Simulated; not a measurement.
## Quasi-harmonic thermodynamics of CaS (Oldhamite, Fm-3m)

How much does CaS (Oldhamite) expand with temperature?

Measurements to reproduce:
- heat capacity C_P per formula unit 47.4 J/mol/K near room temperature (given in “High-Throughput Prediction of Finite-Temperature Properties using the Quasi-Harmonic Approximation”, 2016, arXiv:1603.06924)

Method: DFT PBE, scalar-relativistic, plane waves, PAW, in the first sound run; inputs show where later runs differ.

Most raw output is cut from this account.

The database entry behind the starting cell differs from later determinations by our own check (0.1 to 0.3 % short, probably kX units), so it need not match the best structure at ambient conditions.

In doubt: the dispersion correction can have small steps in the geometry for these elements (step 6), which bears on fits and elastic values.

### Step 1. Starting point

Symmetry: Fm-3m, No. 225, cubic system. The conventional cell has a = 5.686 Å, b = 5.686 Å, c = 5.686 Å, α = 90.00°, β = 90.00°, γ = 90.00°. Nearest to Ca lie 6 S at 2.84 Å. Nearest to S lie 6 Ca at 2.84 Å. Farther neighbours and most contacts between anions are not listed.

### Step 2. Probe on a coarse mesh

A cheap single point shows whether the cell is a metal or an insulator and how far it is from rest; that sets the k-mesh and the occupations of what follows.

Contents of input.yaml:

```yaml
crystal:
  lattice:
    - [0.0, 2.843, 2.843]
    - [2.843, 0.0, 2.843]
    - [2.843, 2.843, 0.0]
  atoms:
    - { symbol: Ca, position: [0.0, 0.0, 0.0] }
    - { symbol: S, position: [0.5, 0.5, 0.5] }
kpoints:
  mp_grid: { grid: [6, 6, 6] }
hamiltonian:
  xc: pbe
scf:
  occupations: { method: gaussian, width: 0.1 }
output:
  forces: true
  stress: true
  eigenvalues: true
```

On the command line:

```sh
> dft run input.yaml --threads 4 --pin off --max-ram 16384MiB --backend cpu --events-out ev --progress --plain --runs-dir out
```

It took 1.4 s on 4 threads of Arm Neoverse V1, shared host; peak memory 0.27 GiB.

This step gave:

* pressure: 0.8022 GPa
* gap on the k-mesh: 2.351 eV
* volume per atom: 22.98 Å³

The start is under 0.80 GPa at this level and looks like an insulator or semiconductor on this mesh.

### Step 3. Finding the static equilibrium

Phonons are second derivatives about a minimum, so cell and atoms are relaxed first, inside the symmetry of the start.

input.yaml, the sections that differ from step 2:

```yaml
kpoints:
  mp_grid: { grid: [8, 8, 8] }
scf:
  occupations: { method: gaussian, width: 0.02 }
relax:
  adjacent_minimum: "off"
  f_tol: 0.005
  max_steps: 80
  cell: { stress_tol: 0.05 }
# crystal, hamiltonian, output: as in step 2
```

It took 1.8 s on 4 threads; peak memory 0.3 GiB.

The steps of the relaxation:

| step | energy less that of the first step (eV) | largest force component (eV/Å) | pressure (GPa) | volume (Å³) |
| --- | --- | --- | --- | --- |
| 1 | 0.0000 | 0.0000 | 0.80 | 45.96 |
| 2 | -0.0011 | 0.0000 | -0.41 | 46.93 |
| 3 | -0.0015 | 0.0000 | -0.01 | 46.59 |
| 4* | -0.0015 | 0.0000 | -0.01 | 46.59 |

Relaxation steps marked * repeat the geometry before them on a plane-wave basis chosen anew for their cell, so energy and pressure can jump there.

Forces are held to the 48 operations that the run works with; a distortion that breaks them can't arise in this run.

| conventional cell, symmetrised | before | after | change |
| --- | --- | --- | --- |
| a (Å) | 5.686 | 5.712 | +0.5 % |
| b (Å) | 5.686 | 5.712 | +0.5 % |
| c (Å) | 5.686 | 5.712 | +0.5 % |
| volume (Å³/atom) | 22.98 | 23.30 | +1.4 % |

Final coordinates:

```xyz
2
Lattice="0.0000 2.8560 2.8560 2.8560 0.0000 2.8560 2.8560 2.8560 0.0000" Properties=species:S:1:pos:R:3 pbc="T T T"
Ca    0.0000    0.0000    0.0000
S     2.8560    2.8560    2.8560
```

This step gave:

- pressure: -0.008431 GPa
- gap on the k-mesh: 2.382 eV
- volume per atom: 23.30 Å³

The relaxation ends with a pressure of -0.01 GPa.

### Step 4. Relaxing to small residual forces and stress

The thresholds are tightened for a last relaxation ahead of the phonons, and where mesh or smearing change with them the cell follows.

input.yaml, the sections that differ from step 3:

```yaml
crystal:
  lattice:
    - [0.0, 2.8560321303, 2.8560321303]
    - [2.8560321303, 0.0, 2.8560321303]
    - [2.8560321303, 2.8560321303, 0.0]
  atoms:
    - { symbol: Ca, position: [0.0, 0.0, 0.0] }
    - { symbol: S, position: [0.5, 0.5, 0.5] }
scf:
  occupations: { method: fixed }
relax:
  adjacent_minimum: "off"
  f_tol: 0.001
  max_steps: 60
  cell: { stress_tol: 0.01 }
# kpoints, hamiltonian, output: as in step 3
```

Run time: 1.6 s. Hardware: 4 threads; peak memory 0.3 GiB.

Little changed from the start: no atom moved by 0.005 Å and no cell edge by 0.1 %.

This step gave:

| Item | Value |
| --- | --- |
| pressure | -0.008432 GPa |

The residual pressure is -0.0084 GPa, small enough for phonons.

### Step 5. A new level, relaxed again

The functional, the potentials or the cutoff change, so the crystal is relaxed again at the new setting.

This step: DFT PBE+D3(BJ), scalar-relativistic, plane waves, PAW.

Changes to input.yaml since step 4:

```diff
@@ -12,2 +12,3 @@
   xc: pbe
+  dispersion: d3bj
 scf:
```

It took 2 s on 4 threads; peak memory 0.3 GiB.

Relaxation path:

| step | energy less that of the first step (eV) | largest force component (eV/Å) | pressure (GPa) | volume (Å³) |
| --- | --- | --- | --- | --- |
| 1 | 0.0000 | 0.0000 | -2.35 | 46.59 |
| 2 | -0.0104 | 0.0000 | 1.40 | 43.76 |
| 3 | -0.0144 | 0.0000 | -0.09 | 44.77 |
| 4 | -0.0144 | 0.0000 | 0.00 | 44.71 |
| 5* | -0.0143 | 0.0000 | 0.00 | 44.71 |

Relaxation steps marked * repeat the geometry before them on a plane-wave basis chosen anew for their cell, so energy and pressure can jump there.

The run keeps the 48 symmetry operations that it works with, so distortions that break them were not tested.

| conventional cell, symmetrised | before | after | change |
| --- | --- | --- | --- |
| a (Å) | 5.712 | 5.634 | -1.4 % |
| b (Å) | 5.712 | 5.634 | -1.4 % |
| c (Å) | 5.712 | 5.634 | -1.4 % |
| volume (Å³/atom) | 23.30 | 22.36 | -4.0 % |

Final coordinates:

```cif
data_structure
_symmetry_space_group_name_H-M 'P 1'
_symmetry_Int_Tables_number 1
_cell_length_a 3.9839
_cell_length_b 3.9839
_cell_length_c 3.9839
_cell_angle_alpha 60.000
_cell_angle_beta 60.000
_cell_angle_gamma 60.000
_cell_volume 44.71
loop_
_atom_site_label
_atom_site_type_symbol
_atom_site_fract_x
_atom_site_fract_y
_atom_site_fract_z
_atom_site_occupancy
Ca1 Ca 0.00000 0.00000 0.00000 1
S2 S 0.50000 0.50000 0.50000 1
```

Numbers from this step:

```
pressure          : -0.003204 GPa
gap on the k-mesh : 2.286 eV
volume per atom   : 22.36 Å³
```

The residual pressure is -0.0032 GPa, small enough for phonons.

### Step 6. Phonons on strained cells

Thermal expansion follows from how the free energy of the vibrations (and of the electrons in a metal) changes with strain, so the program makes strained cells, their phonons and a fit in one run.

input.yaml, the sections that differ from step 5:

```yaml
crystal:
  lattice:
    - [0.0, 2.8170319609, 2.8170319609]
    - [2.8170319609, 0.0, 2.8170319609]
    - [2.8170319609, 2.8170319609, 0.0]
  atoms:
    - { symbol: Ca, position: [0.0, 0.0, 0.0] }
    - { symbol: S, position: [0.5, 0.5, 0.5] }
output:
  eigenvalues: true
phonons:
  method: dfpt
  qmesh: [4, 4, 4]
  temperatures: { t_max: 800.0, t_step: 50 }
  thermal_expansion: {}
# kpoints, hamiltonian, scf: as in step 5
# relax: removed
```

Elapsed: 6.8 min, on 4 threads; peak memory 1.1 GiB; 27 min of CPU time.

Numbers from this step:

```
pressure                                         : -0.002891 GPa
volume expansion coefficient at 298 K            : 41.34 1e-6/K
C_P at 298 K                                     : 23.39 J/mol-atom/K
entropy at 298 K                                 : 28.07 J/mol-atom/K
isothermal bulk modulus at 298 K                 : 58.27 GPa
Grüneisen parameter at 298 K                     : 1.431
volume at 298 K                                  : 22.67 Å³/atom
principal linear expansion coefficients at 298 K : 13.78, 13.78, 13.78 1e-6/K
```

Strained cells of the study; zero-point energy where phonons were solved; the pressures are stresses at a fixed cutoff and can carry an offset from the finite basis. Expansion cells, by row:

| cell | \|a\| (Å) | \|b\| (Å) | \|c\| (Å) | V (Å³/atom) | E - E_lowest (meV/atom) | pressure, compression positive (GPa) | gap (eV) | zero-point energy (meV/atom) |
| --- | --- | --- | --- | --- | --- | --- | --- | --- |
| 1 | 3.984 | 3.984 | 3.984 | 22.36 | 0 | -0.006 | 2.286 | - |
| 2 | 4.016 | 4.016 | 4.016 | 22.9 | 2.44 | -1.417 | 2.343 | - |
| 3 | 3.952 | 3.952 | 3.952 | 21.83 | 2.504 | 1.551 | 2.225 | - |
| 4 | 3.984 | 3.984 | 3.984 | 22.36 | 0 | -0.016 | 2.287 | 37.95 |
| 5 | 4.004 | 4.004 | 4.004 | 22.7 | 0.984 | -0.915 | 2.323 | 37.1 |
| 6 | 4.029 | 4.029 | 4.029 | 23.12 | 4.749 | -1.943 | 2.365 | 36.07 |
| 7 | 4.051 | 4.051 | 4.051 | 23.5 | 10.52 | -2.809 | 2.401 | 35.14 |
| 8 | 3.945 | 3.945 | 3.945 | 21.7 | 3.903 | 1.956 | 2.21 | - |
| 9 | 3.964 | 3.964 | 3.964 | 22.03 | 0.953 | 0.94 | 2.249 | - |
| 10 | 4.083 | 4.083 | 4.083 | 24.07 | 22.54 | -3.947 | 2.449 | - |

Quasi-harmonic; a, b, c are the run's own cell vectors. Expansion, by row:

| T (K) | a (Å) | b (Å) | c (Å) | alpha (deg) | beta (deg) | gamma (deg) | cell volume (Å³/cell) | alpha_a (1e-6/K) | alpha_b (1e-6/K) | alpha_c (1e-6/K) | alpha_V (1e-6/K) | C_P (J/mol-atom/K) | C_V (J/mol-atom/K) | S (J/mol-atom/K) | B_T (GPa) | B_S (GPa) | Grueneisen | extrapolation | fit error (1e-6/K) |
| --- | --- | --- | --- | --- | --- | --- | --- | --- | --- | --- | --- | --- | --- | --- | --- | --- | --- | --- | --- |
| 0 | 3.993 | 3.993 | 3.993 | 60 | 60 | 60 | 45 | 0 | 0 | 0 | 0 | 0 | 0 | 0 | 60.91 | 60.91 | - | 0 | 0 |
| 50 | 3.993 | 3.993 | 3.993 | 60 | 60 | 60 | 45.01 | 1.72 | 1.72 | 1.72 | 5.17 | 3.888 | 3.887 | 1.309 | 60.87 | 60.89 | 1.097 | 0 | 0 |
| 100 | 3.994 | 3.994 | 3.994 | 60 | 60 | 60 | 45.04 | 7.08 | 7.08 | 7.08 | 21.24 | 13.15 | 13.11 | 7.001 | 60.55 | 60.72 | 1.33 | 0 | 0 |
| 150 | 3.995 | 3.995 | 3.995 | 60 | 60 | 60 | 45.1 | 10.37 | 10.37 | 10.37 | 31.12 | 18.41 | 18.29 | 13.45 | 60.04 | 60.43 | 1.387 | 0 | 0 |
| 200 | 3.998 | 3.998 | 3.998 | 60 | 60 | 60 | 45.17 | 12.11 | 12.11 | 12.11 | 36.33 | 21.05 | 20.84 | 19.15 | 59.46 | 60.07 | 1.41 | 0 | 0.01 |
| 250 | 4 | 4 | 4 | 60 | 60 | 60 | 45.26 | 13.13 | 13.13 | 13.13 | 39.38 | 22.52 | 22.21 | 24.02 | 58.86 | 59.69 | 1.423 | 0 | 0.01 |
| 298.1 | 4.003 | 4.003 | 4.003 | 60 | 60 | 60 | 45.35 | 13.78 | 13.78 | 13.78 | 41.34 | 23.39 | 22.98 | 28.07 | 58.27 | 59.3 | 1.432 | 0 | 0.01 |
| 300 | 4.003 | 4.003 | 4.003 | 60 | 60 | 60 | 45.35 | 13.8 | 13.8 | 13.8 | 41.41 | 23.41 | 23 | 28.21 | 58.25 | 59.29 | 1.432 | 0 | 0.01 |
| 350 | 4.006 | 4.006 | 4.006 | 60 | 60 | 60 | 45.45 | 14.3 | 14.3 | 14.3 | 42.9 | 24.01 | 23.5 | 31.87 | 57.63 | 58.87 | 1.439 | 0 | 0.01 |
| 400 | 4.009 | 4.009 | 4.009 | 60 | 60 | 60 | 45.55 | 14.7 | 14.7 | 14.7 | 44.09 | 24.44 | 23.84 | 35.1 | 56.99 | 58.44 | 1.446 | 0 | 0.01 |
| 450 | 4.012 | 4.012 | 4.012 | 60 | 60 | 60 | 45.65 | 15.04 | 15.04 | 15.04 | 45.12 | 24.78 | 24.07 | 38 | 56.35 | 58.01 | 1.452 | 0 | 0.01 |
| 500 | 4.015 | 4.015 | 4.015 | 60 | 60 | 60 | 45.75 | 15.35 | 15.35 | 15.35 | 46.05 | 25.05 | 24.23 | 40.63 | 55.7 | 57.57 | 1.458 | 0 | 0.01 |
| 550 | 4.018 | 4.018 | 4.018 | 60 | 60 | 60 | 45.86 | 15.64 | 15.64 | 15.64 | 46.93 | 25.28 | 24.36 | 43.02 | 55.04 | 57.12 | 1.464 | 0 | 0.01 |
| 600 | 4.021 | 4.021 | 4.021 | 60 | 60 | 60 | 45.97 | 15.92 | 15.92 | 15.92 | 47.77 | 25.49 | 24.45 | 45.23 | 54.37 | 56.66 | 1.47 | 0 | 0.01 |
| 650 | 4.024 | 4.024 | 4.024 | 60 | 60 | 60 | 46.08 | 16.2 | 16.2 | 16.2 | 48.6 | 25.67 | 24.53 | 47.28 | 53.7 | 56.2 | 1.476 | 0 | 0.01 |
| 700 | 4.027 | 4.027 | 4.027 | 60 | 60 | 60 | 46.19 | 16.47 | 16.47 | 16.47 | 49.42 | 25.85 | 24.59 | 49.19 | 53.02 | 55.74 | 1.482 | 0 | 0.01 |
| 750 | 4.031 | 4.031 | 4.031 | 60 | 60 | 60 | 46.31 | 16.75 | 16.75 | 16.75 | 50.26 | 26.02 | 24.64 | 50.98 | 52.33 | 55.27 | 1.488 | 0 | 0.02 |
| 800 | 4.034 | 4.034 | 4.034 | 60 | 60 | 60 | 46.42 | 17.04 | 17.04 | 17.04 | 51.11 | 26.18 | 24.68 | 52.66 | 51.63 | 54.79 | 1.495 | 0 | 0.03 |

Expansion coefficient against temperature; values in 1e-6/K:

| temperature (K) | volume | principal 1 |
| --- | --- | --- |
| 0 | 0 | 0 |
| 50 | 5.17 | 1.72 |
| 100 | 21.2 | 7.08 |
| 150 | 31.1 | 10.4 |
| 200 | 36.3 | 12.1 |
| 250 | 39.4 | 13.1 |
| 298 | 41.3 | 13.8 |
| 300 | 41.4 | 13.8 |
| 350 | 42.9 | 14.3 |
| 400 | 44.1 | 14.7 |
| 450 | 45.1 | 15.0 |
| 500 | 46.0 | 15.3 |
| 550 | 46.9 | 15.6 |
| 600 | 47.8 | 15.9 |
| 650 | 48.6 | 16.2 |
| 700 | 49.4 | 16.5 |
| 750 | 50.3 | 16.8 |
| 800 | 51.1 | 17.0 |

At 298 K the volume expansion is 41.3 × 10⁻⁶/K and B_T is 58.3 GPa. The program raised the cutoff to 487.2 eV by itself: with no cutoff typed, the study takes about 1.16 times the default for its relaxations and scales it with the volume for the phonons.

### Step 7. Results

```json
{
 "settings of these figures": "PBE+D3(BJ), 487.2 eV, k 8×8×8, q 4×4×4",
 "volume expansion coefficient at 298 K": "41.34 1e-6/K",
 "C_P at 298 K": "23.39 J/mol-atom/K",
 "entropy at 298 K": "28.07 J/mol-atom/K",
 "isothermal bulk modulus at 298 K": "58.27 GPa",
 "Grüneisen parameter at 298 K": "1.431",
 "volume at 298 K": "22.67 Å³/atom",
 "principal linear expansion coefficients at 298 K": "13.78, 13.78, 13.78 1e-6/K"
}
```

In words: Near room temperature CaS (Oldhamite) expands by 41.3 × 10⁻⁶/K in volume by PBE+D3(BJ), with C_P = 23.4 J/(mol K) per mole of atoms and B_T = 58.3 GPa. C_P at room temperature is 94 % of the classical 3R an atom. A measured heat capacity per formula unit near room temperature is 47.4 J/mol/K (arXiv:1603.06924); the calculated 46.8 J/mol/K differs by -1 %. The dispersion term is taken with its C6 weights frozen at the crystal at rest, in the force constants and, in the expansion study, in the energies too.

[Logs are printed without paths, hosts, clocks, repeated set-up lines and the standing remarks that a program may print on its own settings, such as how far it seeks lower states.]

[Hosts, paths, dates, database ids (printed as entryN), source tags and the programs' standing remarks are cut or masked in the printed files.]

[A step with changed settings may run another functional than the one named; its input shows which.]
